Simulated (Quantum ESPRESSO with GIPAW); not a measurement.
# Working through the 29Si shielding tensor of SiO2 (Cristobalite high)

A GIPAW calculation (PBEsol, plane-wave PAW, Quantum ESPRESSO with GIPAW in a patched development version; no macroscopic shape term) gives this shielding tensor, in ppm and Cartesian axes, for one Si site of SiO2 (Cristobalite high) (atom 1; SiO4, Q4; site symmetry 3):

```
    436.86        5.14        8.19
     -8.19      436.86        5.14
     -5.14       -8.19      436.86
```

The cell is the P2_13 form of a database entry, atoms relaxed, static and at 0 K.

**Task.** Find the isotropic shielding, the principal values, span and skew, and the reduced anisotropy and asymmetry.

1. The isotropic value is a third of the trace: (436.86 + 436.86 + 436.86) / 3 = 436.9 ppm.

2. Line positions depend to first order on the symmetric part alone, (σ + σᵀ)/2. The antisymmetric part, at most 6.7 ppm here, drops out. Less the isotropic value, the symmetric part is

```
      0.00       -1.52        1.52
     -1.52        0.00       -1.52
      1.52       -1.52        0.00
```

3. For this traceless matrix D, let p = tr(D²)/6 = 2.326 and q = det(D)/2 = 3.547. With φ = arccos(q / p^(3/2)) / 3 = 0.00°, the eigenvalues are 2√p cos(φ + 120°·m): 3.0, -1.5 and -1.5. So σ11 = 435.3, σ22 = 435.3 and σ33 = 439.9 ppm.

4. Span Ω = σ33 − σ11 = 4.6 ppm. Skew κ = 3(σ_iso − σ22)/Ω = 1.00.

5. In the Haeberlen order, zz is the value farthest from σ_iso (439.9), yy the nearest (435.3). The reduced anisotropy is σ_zz − σ_iso = 3.0 ppm and η = (σ_yy − σ_xx)/(σ_zz − σ_iso) = 0.00. η = 0 and κ = ±1 follow from the axis through the site.

6. From the shielding alone, a static powder pattern of a rigid site is 4.6 ppm wide, with its peak 4.6 ppm from the most shielded edge.

Measured cost of this study's runs, whether or not they are used above (PBEsol, SiO2, 24 atoms, k-mesh 3×3×3, cutoff 55 Ry), all on 4 MPI ranks of Arm Neoverse N1, shared host:

| program | run | wall time |
| --- | --- | --- |
| Quantum ESPRESSO | SCF | 6.4 min |
| Quantum ESPRESSO's gipaw.x | NMR shieldings | 27 min |

Each time is that of one step. Some steps read the files of earlier runs, which need not all be listed here.

[Banner, clock, file and message-heading lines were taken out of the pw.x and gipaw.x logs.]

[Logs are printed without paths, hosts, clocks, repeated set-up lines and the standing remarks that a program may print on its own settings, such as how far it seeks lower states.]

[Hosts, paths, dates, database ids (printed as entryN), source tags and the programs' standing remarks are cut or masked in the printed files.]

[This study's Quantum ESPRESSO runs used a patched development version (8.0dev).]
